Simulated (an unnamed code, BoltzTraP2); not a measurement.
# Carriers in SnS, part 2 of 4

How do electrons and holes move in SnS? Find the band edges, their curvature and the transport coefficients against doping.

unnamed code; DFT PBEsol, scalar-relativistic, plane waves, PAW.

So far, gap on the ground-state mesh (eV): step 2 (a first look on a coarse mesh) 0.934; step 3 (relaxing the atoms, k-mesh 4×8×6, smearing width 0.02 eV) 0.908.

### 4. Bands over the whole zone

Transport needs the bands over the whole zone. They are solved at fixed density on 6×12×12 points, with empty bands.

input.yaml

```yaml
crystal:
  lattice:
    - [11.2, 0.0, 0.0]
    - [0.0, 3.987, 0.0]
    - [0.0, 0.0, 4.334]
  atoms:
    - { symbol: Sn, position: [0.1193648449, 0.25, 0.1214182603] }
    - { symbol: Sn, position: [0.3806351551, 0.75, 0.6214182603] }
    - { symbol: Sn, position: [0.6193648449, 0.25, 0.3785817397] }
    - { symbol: Sn, position: [0.8806351551, 0.75, 0.8785817397] }
    - { symbol: S, position: [0.8520871382, 0.25, 0.4753388677] }
    - { symbol: S, position: [0.6479128618, 0.75, 0.9753388677] }
    - { symbol: S, position: [0.3520871382, 0.25, 0.0246611323] }
    - { symbol: S, position: [0.1479128618, 0.75, 0.5246611323] }
kpoints:
  mp_grid: { grid: [4, 8, 6] }
  band_path:
    path:
      - [[0.0, 0.0, 0.0], [0.5, 0.0, 0.0], [0.5, 0.5, 0.0], [0.0, 0.5, 0.0], [0.0, 0.0, 0.0], [0.0, 0.0, 0.5], [0.5, 0.0, 0.5], [0.5, 0.5, 0.5], [0.0, 0.5, 0.5], [0.0, 0.0, 0.5]]
      - [[0.5, 0.0, 0.0], [0.5, 0.0, 0.5]]
      - [[0.0, 0.5, 0.0], [0.0, 0.5, 0.5]]
      - [[0.5, 0.5, 0.0], [0.5, 0.5, 0.5]]
    npoints: 8
hamiltonian:
  xc: pbesol
scf:
  occupations: { method: gaussian, width: 0.01 }
  n_extra_bands: 14
output:
  eigenvalues: true
  boltztrap: { nscf_kmesh: [6, 12, 12] }
checkpoint:
  read: start.run
  write: ck
  compress: false
  write_wavefunctions: false
  write_every: 100000
```

The run is started by

```
$ dft run input.yaml --threads 4 --pin off --max-ram 9216MiB --backend cpu --events-out ev --progress --plain --runs-dir out
```

Numbers of over 12 decimals in the logs are rounded to 6 here.

Log:

```text
Warning: checkpoint.read: basis.xc_grid differs: saved 2, current 1 (points along each axis for each point of the dense box; where the key is left out runs that use forces, runs that use the stress, dielectric runs by a finite field, finite-displacement phonons, runs of phonons.displacement_patterns under a GGA or a meta-GGA, phonons by method: dfpt, dielectric runs by the response, runs on support functions, runs on [...]
[...]
Crystal: 8 atoms, lattice volume = 193.532 Å³
Basis set: ecut = 420 eV, 3783 PW (Γ)
Bands: 54, of which v1, the nominal top of the filled ones, is band 40 counted from 1 (39 counted from 0)
Symmetry: 8 space group operations
[...]
k-points: 60 of 192
[...]
SCF iter   1: F=—  HF=-27342.560621 eV  |F-HF|=—  |Δ(HF+E_count)|=         —  Δρ=1.12e-6  dr2=1.66e-9  ethr=5.42e-7  ⟨swp⟩=5.2  Hψ=22560  notcnv=0
eigensolver tolerance schedule: the retry pair's looser diagonalisation over-reported the residual by 261511.15 of it (diagonalisation noise at an unbounded share of the residual, at the tolerance the schedule requests for it); recorded, not acted on — ethr = c·dr2/N_el stays at c = 1.0e-1
[...]
SCF iter   2: F=—  HF=-27342.560621 eV  |F-HF|=—  |Δ(HF+E_count)|=   7.97e-7  Δρ=5.74e-7  dr2=6.29e-10  ethr=2.07e-12  ⟨swp⟩=4.0  Hψ=8947  notcnv=0
[...]
SCF iter   7: F=-27342.560621 eV  HF=-27342.560621 eV  |F-HF|=3.64e-12  |Δ(HF+E_count)|=  7.28e-12  Δρ=4.15e-9  dr2=3.57e-14  ethr=1.00e-12  ⟨swp⟩=1.1  Hψ=6810  notcnv=0
SCF 1 converged in 7 iterations: F = -27342.560621 eV  dr2 = 3.57e-14
[...]
NSCF: frozen V_eff on 100 k-points
[...]
SCF converged after 7 iterations
Free energy (F): -27342.560621 eV
[...]
Internal energy: -27342.560621 eV  (E = F + TS)
E sigma→0 (E₀):  -27342.560621 eV
Fermi energy:    8.553537 eV
[...]
--- Band table (eV; the first three rows and the last of 60) ---
  k-point 0: bands = [... 36 lower, 6.2657, 6.9483, 7.3417, 7.5686, 9.0232, 11.0374, 11.0725, 11.1375, ... 10 higher]
  k-point 1: bands = [... 36 lower, 6.3721, 7.0394, 7.4703, 7.5833, 9.1674, 10.1980, 11.1318, 11.1979, ... 10 higher]
  k-point 2: bands = [... 36 lower, 6.7733, 7.5477, 7.6271, 8.0624, 9.2443, 9.8459, 9.9595, 10.3391, ... 10 higher]
  k-point 59: bands = [... 36 lower, 6.4819, 6.4819, 6.4819, 6.4819, 10.7375, 10.7375, 10.7375, 10.7375, ... 10 higher]
```

The job ended after 69 s (4 threads of Arm Neoverse N1, shared host; peak memory 1.1 GiB; 4.6 min of CPU time).

Numbers from this step:

* free energy: -27342.5606 eV

Electronic bands along the path, in eV, zero at the Fermi level of the run; v1 is the highest filled band, c1 the lowest empty one:

```csv
point,v4,v3,v2,v1,c1,c2,c3,c4
Γ,-2.29,-1.60,-1.21,-0.98,0.47,2.48,2.52,2.58
halfway,-2.35,-2.15,-1.16,-1.00,1.18,2.27,2.35,2.74
X,-2.51,-2.51,-1.06,-1.06,2.19,2.19,2.28,2.28
halfway,-2.06,-2.06,-0.95,-0.95,1.35,1.35,2.29,2.29
S,-1.48,-1.48,-1.48,-1.48,1.16,1.16,1.16,1.16
halfway,-1.49,-1.49,-1.37,-1.37,0.89,0.89,1.25,1.25
Y,-1.42,-1.42,-1.31,-1.31,0.76,0.76,1.18,1.18
halfway,-2.13,-1.23,-1.22,-0.65,0.71,0.94,2.08,2.20
Γ,-2.29,-1.60,-1.21,-0.98,0.47,2.48,2.52,2.58
halfway,-1.73,-1.57,-1.01,-0.67,0.89,1.03,2.04,2.17
Z,-1.35,-1.35,-0.50,-0.50,1.03,1.03,1.52,1.52
halfway,-1.21,-1.21,-0.47,-0.47,0.97,0.97,1.53,1.53
U,-1.12,-1.12,-0.45,-0.45,0.97,0.97,1.47,1.47
halfway,-2.17,-2.17,-1.66,-1.66,2.03,2.03,2.75,2.75
R,-2.07,-2.07,-2.07,-2.07,2.18,2.18,2.18,2.18
halfway,-2.54,-2.54,-1.86,-1.86,2.21,2.21,2.43,2.43
T,-2.85,-2.85,-1.86,-1.86,2.34,2.34,2.58,2.58
halfway,-1.97,-1.97,-1.33,-1.33,1.17,1.17,2.73,2.73
Z,-1.35,-1.35,-0.50,-0.50,1.03,1.03,1.52,1.52
jump to X,-2.51,-2.51,-1.06,-1.06,2.19,2.19,2.28,2.28
halfway,-1.61,-1.61,-1.15,-1.15,1.59,1.59,2.40,2.40
U,-1.12,-1.12,-0.45,-0.45,0.97,0.97,1.47,1.47
jump to Y,-1.42,-1.42,-1.31,-1.31,0.76,0.76,1.18,1.18
halfway,-2.63,-2.63,-1.33,-1.33,0.97,0.97,2.49,2.49
T,-2.85,-2.85,-1.86,-1.86,2.34,2.34,2.58,2.58
jump to S,-1.48,-1.48,-1.48,-1.48,1.16,1.16,1.16,1.16
```

On this path the gap is indirect, 0.68 eV, with the valence top between Γ and Z and the conduction bottom between Y and Γ. The least direct gap is 0.80 eV.

### 5. Search between mesh points

An extremum need not lie on a mesh point. Small steps around each candidate give slope and curvature, and a Newton step moves towards the true extremum.

input.yaml, the sections that differ from step 4:

```yaml
kpoints:
  mp_grid: { grid: [4, 8, 6] }
output:
  eigenvalues: true
  eigenstates:
    kpoints:
      - [0.0, 0.333333333, 0.0]
      - [0.083333333, 0.333333333, 0.0]
      - [0.0, 0.362998512, 0.0]
      - [0.0, 0.333333333, 0.032247024]
      - [0.058925565, 0.354309782, 0.0]
      - [0.058925565, 0.312356884, 0.0]
      - [0.058925565, 0.333333333, 0.022802089]
      - [0.058925565, 0.333333333, -0.022802089]
      [... 49 more points cut here ...]
# crystal, hamiltonian, scf, checkpoint: as in step 4
```

Log:

```text
[...]
Crystal: 8 atoms, lattice volume = 193.532 Å³
Basis set: ecut = 420 eV, 3783 PW (Γ)
Bands: 54, of which v1, the nominal top of the filled ones, is band 40 counted from 1 (39 counted from 0)
Symmetry: 8 space group operations
[...]
k-points: 60 of 192
[...]
SCF iter   7: F=-27342.560621 eV  HF=-27342.560621 eV  |F-HF|=3.64e-12  |Δ(HF+E_count)|=  7.28e-12  Δρ=4.15e-9  dr2=3.57e-14  ethr=1.00e-12  ⟨swp⟩=1.1  Hψ=6810  notcnv=0
SCF 1 converged in 7 iterations: F = -27342.560621 eV  dr2 = 3.57e-14
[...]
SCF converged after 7 iterations
Free energy (F): -27342.560621 eV
[...]
Internal energy: -27342.560621 eV  (E = F + TS)
E sigma→0 (E₀):  -27342.560621 eV
Fermi energy:    8.553537 eV
[...]
--- Band table (eV; the first three rows and the last of 60) ---
  k-point 0: bands = [... 36 lower, 6.2657, 6.9483, 7.3417, 7.5686, 9.0232, 11.0374, 11.0725, 11.1375, ... 10 higher]
  k-point 1: bands = [... 36 lower, 6.3721, 7.0394, 7.4703, 7.5833, 9.1674, 10.1980, 11.1318, 11.1979, ... 10 higher]
  k-point 2: bands = [... 36 lower, 6.7733, 7.5477, 7.6271, 8.0624, 9.2443, 9.8459, 9.9595, 10.3391, ... 10 higher]
  k-point 59: bands = [... 36 lower, 6.4819, 6.4819, 6.4819, 6.4819, 10.7375, 10.7375, 10.7375, 10.7375, ... 10 higher]
```

Elapsed: 31 s, on 4 threads; peak memory 0.8 GiB.

### 6. Search between mesh points

input.yaml, the sections that differ from step 5:

```yaml
output:
  eigenvalues: true
  eigenstates:
    kpoints:
      - [0.0, 0.324529961, 0.0]
      - [0.027777778, 0.324529961, 0.0]
      - [0.0, 0.334418354, 0.0]
      - [0.0, 0.324529961, 0.010749008]
      - [0.019641855, 0.33152211, 0.0]
      - [0.019641855, 0.317537811, 0.0]
      - [0.019641855, 0.324529961, 0.007600696]
      - [0.019641855, 0.324529961, -0.007600696]
      [... 49 more points cut here ...]
# crystal, kpoints, hamiltonian, scf, checkpoint: as in step 5
```

Log:

```text
[...]
Crystal: 8 atoms, lattice volume = 193.532 Å³
Basis set: ecut = 420 eV, 3783 PW (Γ)
Bands: 54, of which v1, the nominal top of the filled ones, is band 40 counted from 1 (39 counted from 0)
Symmetry: 8 space group operations
[...]
k-points: 60 of 192
[...]
--- Band table (eV; the first three rows and the last of 60) ---
  k-point 0: bands = [... 36 lower, 6.2657, 6.9483, 7.3417, 7.5686, 9.0232, 11.0374, 11.0725, 11.1375, ... 10 higher]
  k-point 1: bands = [... 36 lower, 6.3721, 7.0394, 7.4703, 7.5833, 9.1674, 10.1980, 11.1318, 11.1979, ... 10 higher]
  k-point 2: bands = [... 36 lower, 6.7733, 7.5477, 7.6271, 8.0624, 9.2443, 9.8459, 9.9595, 10.3391, ... 10 higher]
  k-point 59: bands = [... 36 lower, 6.4819, 6.4819, 6.4819, 6.4819, 10.7375, 10.7375, 10.7375, 10.7375, ... 10 higher]
[key lines of the parts left out:]
SCF converged after 7 iterations
Free energy (F): -27342.560621 eV
Fermi energy:    8.553537 eV
```

Elapsed: 31 s, on 4 threads; peak memory 0.8 GiB; 2 min of CPU time.

### 7. Curvature at the band edges

Central differences along 13 directions give the curvature at each extremum. Two step lengths are used, which the caption names.

input.yaml, the sections that differ from step 6:

```yaml
output:
  eigenvalues: true
  eigenstates:
    kpoints:
      - [0.0, 0.323102202, 0.0]
      - [0.014260283, 0.323102202, 0.0]
      - [0.0, 0.328178608, 0.0]
      - [0.0, 0.323102202, 0.00551822]
      - [0.010083543, 0.326691763, 0.0]
      - [0.010083543, 0.319512641, 0.0]
      - [0.010083543, 0.323102202, 0.003901971]
      - [0.010083543, 0.323102202, -0.003901971]
      [... 257 more points cut here ...]
# crystal, kpoints, hamiltonian, scf, checkpoint: as in step 6
```

Log:

```text
[...]
Crystal: 8 atoms, lattice volume = 193.532 Å³
Basis set: ecut = 420 eV, 3783 PW (Γ)
Bands: 54, of which v1, the nominal top of the filled ones, is band 40 counted from 1 (39 counted from 0)
Symmetry: 8 space group operations
[...]
k-points: 60 of 192
[...]
SCF iter   7: F=-27342.560621 eV  HF=-27342.560621 eV  |F-HF|=3.64e-12  |Δ(HF+E_count)|=  7.28e-12  Δρ=4.15e-9  dr2=3.57e-14  ethr=1.00e-12  ⟨swp⟩=1.1  Hψ=6810  notcnv=0
SCF 1 converged in 7 iterations: F = -27342.560621 eV  dr2 = 3.57e-14
[...]
SCF converged after 7 iterations
Free energy (F): -27342.560621 eV
[...]
Internal energy: -27342.560621 eV  (E = F + TS)
E sigma→0 (E₀):  -27342.560621 eV
Fermi energy:    8.553537 eV
[...]
--- Band table (eV; the first three rows and the last of 60) ---
  k-point 0: bands = [... 36 lower, 6.2657, 6.9483, 7.3417, 7.5686, 9.0232, 11.0374, 11.0725, 11.1375, ... 10 higher]
  k-point 1: bands = [... 36 lower, 6.3721, 7.0394, 7.4703, 7.5833, 9.1674, 10.1980, 11.1318, 11.1979, ... 10 higher]
  k-point 2: bands = [... 36 lower, 6.7733, 7.5477, 7.6271, 8.0624, 9.2443, 9.8459, 9.9595, 10.3391, ... 10 higher]
  k-point 59: bands = [... 36 lower, 6.4819, 6.4819, 6.4819, 6.4819, 10.7375, 10.7375, 10.7375, 10.7375, ... 10 higher]
```

Elapsed: 75 s, on 4 threads; peak memory 1.4 GiB; 5 min of CPU time.

Numbers from this step:

- gap: 0.6661 eV
- least direct gap at the extrema: 0.8125 eV

Principal masses from central differences at 0.008 and 0.03 1/Å; none where several bands meet, where no mass tensor could be fitted or where the gap at the point is too small for a parabola. Band extrema:

```csv
band,point,k1,k2,k3,valleys in the zone,degeneracy,E - E_VBM (eV),direct gap there (eV),m1 (m_e),m2 (m_e),m3 (m_e),DOS mass of one valley (m_e),conductivity mass (m_e),non-parabolicity (1/eV)
conduction,Γ-Y 0.65,0,0.3231,0,2,1,0.6661,0.8125,0.107,0.185,0.646,0.233,0.184,0.58
conduction,Γ,0,0,0,1,1,0.8495,1.455,0.0789,1.02,3.48,0.655,0.215,0.38
conduction,"(0,0.37,0.24)",0,0.3685,0.2415,4,1,0.9102,1.669,0.125,0.147,2.65,0.365,0.197,-
valence,Γ-Z 0.89,0,0,0.4431,2,1,0,1.19,0.171,0.235,2.55,0.468,0.286,-
valence,U,-0.5,0,-0.5,1,2,-0.0743,1.428,-,-,-,-,-,-
```

Cartesian directions of the cell. Directional masses, by row:

```csv
band,point,branch from the edge,offset from the edge (eV),m along 100 (m_e),m along 010 (m_e),m along 001 (m_e),m along 110 (m_e),m along 101 (m_e),m along 011 (m_e),m along 111 (m_e)
conduction,Γ-Y 0.65,1,0,0.625,0.106,0.184,0.184,0.289,0.135,0.184
conduction,Γ,1,0,0.079,1.03,3.47,0.147,0.154,1.59,0.215
conduction,"(0,0.37,0.24)",1,0,0.125,0.363,0.225,0.186,0.161,0.149,0.14
valence,Γ-Z 0.89,1,0,2.53,0.235,0.171,0.432,0.32,0.198,0.286
valence,U,1,0,4.38,0.273,1.48,0.515,-,0.465,1.46
valence,U,2,0,4.38,0.273,1.48,0.515,0.571,0.465,0.419
```

The refined gap is 0.666 eV, 242 meV under the value on the ground-state mesh, which misses an extremum.

(Part 2 of 4 ends here.)

[Launcher and loader lines and one remark on files are left out of these logs.]

[Logs are printed without paths, hosts, clocks, repeated set-up lines and the standing remarks that a program may print on its own settings, such as how far it seeks lower states.]

[Hosts, paths, dates, database ids (printed as entryN), source tags and the programs' standing remarks are cut or masked in the printed files.]
